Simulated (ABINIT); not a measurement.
# Quasiparticle gap of In2S3 (R-3c) in ABINIT

How does a plane-wave GW calculation on In2S3 (R-3c) run from the first input to the gap?

Program: ABINIT 10.8.3. Level of theory: PBEsol and many-body steps on it, plane waves. Results are calculated unless marked as measured.

### Step 1. The structure

Symmetry: R-3c, No. 167, trigonal system. Conventional cell: a = 6.561 Å, b = 6.561 Å, c = 17.570 Å, α = 90.00°, β = 90.00°, γ = 120.00°. In has 6 S at 2.51 to 2.75 Å nearest. Nearest to S lie 4 In at 2.51 to 2.75 Å. Farther neighbours and most contacts between anions are not listed.

The cell and positions come from the Crystallography Open Database and are kept as given unless a step says otherwise.

### Step 2. Ground state

This step: ABINIT 10.8.3; DFT, PBEsol, plane waves, norm-conserving pseudopotentials.

The ground-state density comes first.

File run.abi:

```
acell 3*1.0 Angstrom
rprim 
  3.280500000020 1.893997558088 5.856666666700
  -3.280500000020 1.893997558088 5.856666666700
  0.000000000000 -3.787995116177 5.856666666700
ntypat 2
znucl 49 16
natom 10
typat 1 1 1 1 2 2 2 2 2 2
xred 
  0.355000000000 0.355000000000 0.355000000000
  0.145000000000 0.145000000000 0.145000000000
  0.645000000000 0.645000000000 0.645000000000
  0.855000000000 0.855000000000 0.855000000000
  0.560000000000 0.940000000000 0.250000000000
  0.250000000000 0.560000000000 0.940000000000
  0.940000000000 0.250000000000 0.560000000000
  0.440000000000 0.060000000000 0.750000000000
  0.750000000000 0.440000000000 0.060000000000
  0.060000000000 0.750000000000 0.440000000000
pp_dirpath "pseudos"
pseudos "In.upf, S.upf"
ecut 31
ngkpt 4 4 4
nshiftk 1
shiftk 0 0 0
kptopt 1
chksymbreak 0
nband 53
occopt 1
tolvrs 1e-10
nstep 60
prtwf 0
optforces 0
optstress 0
indata_prefix "in"
outdata_prefix "out"
tmpdata_prefix "tmp"
```

The run is started by

```sh
$ OMP_NUM_THREADS=1 mpirun -n 4 abinit run.abi > log
```

Numbers of over 12 decimals in the logs are rounded to 6 here.

Output:

```text
.Version 10.8.3 of ABINIT. v10.8.2 released Aug 2026.

 Symmetries : space group R-3 c (#167); Bravais hR (rhombohedral)
================================================================================
 Values of the parameters that define the memory need of the present run
     intxc =       0    ionmov =       0      iscf =       7    lmnmax =       6
     lnmax =       6     mgfft =      72  mpssoang =       3    mqgrid =    3001
     natom =      10  nloc_mem =       1    nspden =       1   nspinor =       1
    nsppol =       1      nsym =      12    n1xccc =    2501    ntypat =       2
    occopt =       1   xclevel =       2
-    mband =          53        mffmem =           1         mkmem =           4
       mpw =       12172          nfft =      373248          nkpt =          13
================================================================================
  Rough estimation (10% accuracy) of disk space for files :
================================================================================

--------------------------------------------------------------------------------
------------- Echo of variables that govern the present computation ------------
--------------------------------------------------------------------------------
 -outvars: echo values of preprocessed input variables --------
            acell      1.8897261259E+00  1.8897261259E+00  1.8897261259E+00 Bohr

      chksymbreak           0
             ecut      3.10000000E+01 Hartree
-          fftalg         312

              ixc     -116133
              kpt      0.00000000E+00  0.00000000E+00  0.00000000E+00
                       2.50000000E-01  0.00000000E+00  0.00000000E+00
                       5.00000000E-01  0.00000000E+00  0.00000000E+00
                       2.50000000E-01  2.50000000E-01  0.00000000E+00
                       5.00000000E-01  2.50000000E-01  0.00000000E+00
                      -2.50000000E-01  2.50000000E-01  0.00000000E+00
                       5.00000000E-01  5.00000000E-01  0.00000000E+00
                       2.50000000E-01  2.50000000E-01  2.50000000E-01
                       5.00000000E-01  2.50000000E-01  2.50000000E-01
                      -2.50000000E-01  2.50000000E-01  2.50000000E-01
                       5.00000000E-01  5.00000000E-01  2.50000000E-01
[...]
kptrlatt        4    0    0      0    4    0      0    0    4
          kptrlen      4.95939724E+01
P           mkmem           4
            natom          10
            nband          53
            ngfft          72      72      72
             nkpt          13
            nstep          60
             nsym          12
           ntypat           2
              occ      2.000000  2.000000  2.000000  2.000000  2.000000  2.000000
                       2.000000  2.000000  2.000000  2.000000  2.000000  2.000000
                       2.000000  2.000000  2.000000  2.000000  2.000000  2.000000
                       2.000000  2.000000  2.000000  2.000000  2.000000  2.000000
                       2.000000  2.000000  2.000000  2.000000  2.000000  2.000000
                       2.000000  2.000000  2.000000  2.000000  2.000000  2.000000
                       2.000000  2.000000  2.000000  2.000000  2.000000  2.000000
                       2.000000  2.000000  0.000000  0.000000  0.000000  0.000000
                       0.000000  0.000000  0.000000  0.000000  0.000000
        optforces           0
        optstress           0
            prtwf           0
            rprim      3.2805000000E+00  1.8939975581E+00  5.8566666667E+00
[...]
spgroup         167

           tolvrs      1.00000000E-10

             xred      3.5500000000E-01  3.5500000000E-01  3.5500000000E-01
[...]
znucl       49.00000   16.00000

================================================================================

 chkinp: Checking input parameters for consistency.

================================================================================
== DATASET  1 ==================================================================
-   mpi_nproc: 4, omp_nthreads: 1 (-1 if OMP is not activated)

--- !DatasetInfo
iteration_state: {dtset: 1, }
dimensions: {natom: 10, nkpt: 13, mband: 53, nsppol: 1, nspinor: 1, nspden: 1, mpw: 12172, }
cutoff_energies: {ecut:  31.0, pawecutdg:  -1.0, }
electrons: {nelect:   8.80000000E+01, charge:   0.00000000E+00, occopt:   1.00000000E+00, tsmear:   1.00000000E-02, }

 Real(R)+Recip(G) space primitive vectors, cartesian coordinates (Bohr,Bohr^-1):
 R(1)=  6.1992466  3.5791367 11.0674960  G(1)=  0.0806550  0.0465662  0.0301182
 R(2)= -6.1992466  3.5791367 11.0674960  G(2)= -0.0806550  0.0465662  0.0301182
 R(3)=  0.0000000 -7.1582733 11.0674960  G(3)=  0.0000000 -0.0931323  0.0301182
 Unit cell volume ucvol=  1.4733903E+03 bohr^3
 Angles (23,13,12)=  5.61112126E+01  5.61112126E+01  5.61112126E+01 degrees

 getcut: wavevector=  0.0000  0.0000  0.0000  ngfft=  72  72  72
         ecut(hartree)=     31.000   => boxcut(ratio)=   2.17947

--- Pseudopotential description ------------------------------------------------
- In Generated using ONCVPSP code by D. R. Hamann
- 49.00000  13.00000  180301                  znucl, zion, pspdat
12 -116133 2 -1 1940                          pspcod,pspxc,lmax,lloc,mmax
     nproj     2     2     2
[...]
nproj     2     2     2
  pspatm : epsatm=    8.71840686
         --- l  ekb(1:nproj) -->
[...]
pspatm: atomic psp has been read  and splines computed

   1.34666244E+04                                ecore*ucvol(ha*bohr**3)
--------------------------------------------------------------------------------

_setup2: Arith. and geom. avg. npw (full set) are   12143.953   12143.931

================================================================================

--- !BeginCycle
iteration_state: {dtset: 1, }
solver: {iscf: 7, nstep: 60, nline: 4, wfoptalg: 0, }
tolerances: {tolvrs: 1.00E-10, }

     iter   Etot(hartree)      deltaE(h)  residm     vres2
 ETOT  1  -326.67367441060    -3.267E+02 5.483E-01 4.420E+03
 ETOT  2  -331.01337887806    -4.340E+00 4.668E-02 3.694E+03
 ETOT  3  -331.45039923801    -4.370E-01 5.833E-03 3.288E+02
 ETOT  4  -331.48892511094    -3.853E-02 2.358E-03 2.463E+01
 ETOT  5  -331.49140462029    -2.480E-03 1.498E-03 2.847E+00
 ETOT  6  -331.49177113250    -3.665E-04 2.061E-03 3.683E-02
 ETOT  7  -331.49177403457    -2.902E-06 1.618E-03 1.843E-02
 ETOT  8  -331.49177640387    -2.369E-06 1.219E-03 1.154E-04
 ETOT  9  -331.49177639546     8.415E-09 7.635E-04 1.456E-04
 ETOT 10  -331.49177641391    -1.845E-08 4.733E-04 6.541E-07
 ETOT 11  -331.49177641398    -7.071E-11 3.114E-04 7.249E-09
 ETOT 12  -331.49177641399    -8.072E-12 3.956E-04 1.684E-09
 ETOT 13  -331.49177641400    -9.436E-12 2.666E-04 6.167E-11

 At SCF step   13       vres2   =  6.17E-11 < tolvrs=  1.00E-10 =>converged.

--- !ResultsGS
iteration_state: {dtset: 1, }
comment   : Summary of ground state results
lattice_vectors:
- [  6.1992466,   3.5791367,  11.0674960, ]
- [ -6.1992466,   3.5791367,  11.0674960, ]
- [  0.0000000,  -7.1582733,  11.0674960, ]
lattice_lengths: [  13.18068,   13.18068,   13.18068, ]
lattice_angles: [ 56.111,  56.111,  56.111, ] # degrees, (23, 13, 12)
lattice_volume:   1.4733903E+03
convergence: {deltae: -9.436E-12, res2:  6.167E-11, residm:  2.666E-04, diffor:  0.000E+00, }
etotal    :  -3.31491776E+02
entropy   :   0.00000000E+00
fermie    :   1.58505014E-01
cartesian_stress_tensor: null
pressure_GPa: null
xred      :
- [  3.5500E-01,   3.5500E-01,   3.5500E-01, In]
- [  1.4500E-01,   1.4500E-01,   1.4500E-01, In]
- [  6.4500E-01,   6.4500E-01,   6.4500E-01, In]
- [  8.5500E-01,   8.5500E-01,   8.5500E-01, In]
- [  5.6000E-01,   9.4000E-01,   2.5000E-01,  S]
- [  2.5000E-01,   5.6000E-01,   9.4000E-01,  S]
- [  9.4000E-01,   2.5000E-01,   5.6000E-01,  S]
- [  4.4000E-01,   6.0000E-02,   7.5000E-01,  S]
- [  7.5000E-01,   4.4000E-01,   6.0000E-02,  S]
- [  6.0000E-02,   7.5000E-01,   4.4000E-01,  S]
cartesian_forces: null
force_length_stats: {min: null, max: null, mean: null, }

 Integrated electronic density in atomic spheres:
 ------------------------------------------------
 Atom  Sphere_radius  Integrated_density
[...]
================================================================================

 ----iterations are completed or convergence reached----

 Mean square residual over all n,k,spin=   10.135E-07; max=  26.660E-05
 reduced coordinates (array xred) for   10 atoms
[...]
0.250000000000      0.560000000000      0.940000000000
       0.940000000000      0.250000000000      0.560000000000
       0.440000000000      0.060000000000      0.750000000000
       0.750000000000      0.440000000000      0.060000000000
       0.060000000000      0.750000000000      0.440000000000
 rms dE/dt=  0.0000E+00; max dE/dt=  0.0000E+00; dE/dt below (all hartree)
    1       0.000000000000      0.000000000000      0.000000000000
    2       0.000000000000      0.000000000000      0.000000000000
    3       0.000000000000      0.000000000000      0.000000000000
    4       0.000000000000      0.000000000000      0.000000000000
    5       0.000000000000      0.000000000000      0.000000000000
    6       0.000000000000      0.000000000000      0.000000000000
    7       0.000000000000      0.000000000000      0.000000000000
    8       0.000000000000      0.000000000000      0.000000000000
    9       0.000000000000      0.000000000000      0.000000000000
   10       0.000000000000      0.000000000000      0.000000000000

 cartesian coordinates (angstrom) at end:
[...]
6     -1.016955    -2.026577    10.249167
    7      2.263545     0.132580    10.249167
    8      1.246590    -1.893998     7.320833
    9      1.016955     2.026577     7.320833
   10     -2.263545    -0.132580     7.320833
 length scales=  1.889726125908  1.889726125908  1.889726125908 bohr
              =  1.000000000000  1.000000000000  1.000000000000 angstroms
 prteigrs : about to open file out_EIG
 Fermi (or HOMO) energy (hartree) =   0.15851   Average Vxc (hartree)=  -0.37779
 Eigenvalues (hartree) for nkpt=  13  k points:
 kpt#   1, nband= 53, wtk=  0.01563, kpt=  0.0000  0.0000  0.0000 (reduced coord)
  -0.36293   -0.36293   -0.35459   -0.35459   -0.34820   -0.34820   -0.34686   -0.34686
  -0.34625   -0.34530   -0.34260   -0.34260   -0.34225   -0.34225   -0.34209   -0.34203
  -0.34203   -0.34090   -0.34090   -0.34010   -0.32552   -0.26325   -0.25189   -0.25189
  -0.22796   -0.22796   -0.08395   -0.06460   -0.01427   -0.00242   -0.00242    0.02736
   0.04655    0.04655    0.05158    0.11780    0.11780    0.14031    0.14031    0.14631
   0.14631    0.14698    0.15058    0.15058    0.17578    0.24099    0.27361    0.33738
   0.33738    0.35056    0.35308    0.35308    0.35986
 prteigrs : prtvol=0 or 1, do not print more k-points.

--- !EnergyTerms
iteration_state     : {dtset: 1, }
comment             : Components of total free energy in Hartree
kinetic             :  1.91403261291066E+02
hartree             :  7.46216168804994E+01
xc                  : -9.83884272756835E+01
Ewald energy        : -2.17572203552366E+02
psp_core            :  9.13988922370910E+00
local_psp           : -2.40248358731962E+02
non_local_psp       : -5.04475542492613E+01
total_energy        : -3.31491776413998E+02
total_energy_eV     : -9.02035076536768E+03
band_energy         : -1.45681870218623E+01

== END DATASET(S) ==============================================================
================================================================================

 -outvars: echo values of variables after computation  --------
           etotal     -3.3149177641E+02
            nband          53
             nkpt          13
          spgroup         167
 [... the other variables as echoed above ...]

 Calculation completed.
```

The job ended after 2.8 min (4 MPI ranks of Arm Neoverse V2, shared host; peak memory 0.84 GiB).

This step gave:

- total energy: -9020.3508 eV
- gap: 0.4699 eV
- k of the valence top: 0.25, 0, 0
- k of the conduction bottom: 0, 0, 0
- least direct gap: 0.6857 eV

The gap is indirect, with the least direct gap 0.22 eV higher.

(Part 1 of 3 ends here.)

[Paths, hosts, dates, memory and timing lines, banners, echoed tables and standing remarks are left out of the program output.]

[Logs are printed without paths, hosts, clocks, repeated set-up lines and the standing remarks that a program may print on its own settings, such as how far it seeks lower states.]

[Runs of the session that timed out or met a known fault of the program may be left out.]

[Hosts, paths, dates, database ids (printed as entryN), source tags and the programs' standing remarks are cut or masked in the printed files.]

[G0W0 gaps are taken among the corrected bands and points alone; a level outside them can change the order at an edge.]

[Where the unnamed code stands beside ABINIT at settings called matched, ABINIT's density can come from a denser mesh and the files from another edition; pairs whose starting gaps differed by over 0.03 eV were left out, so agreement reads better than it is.]
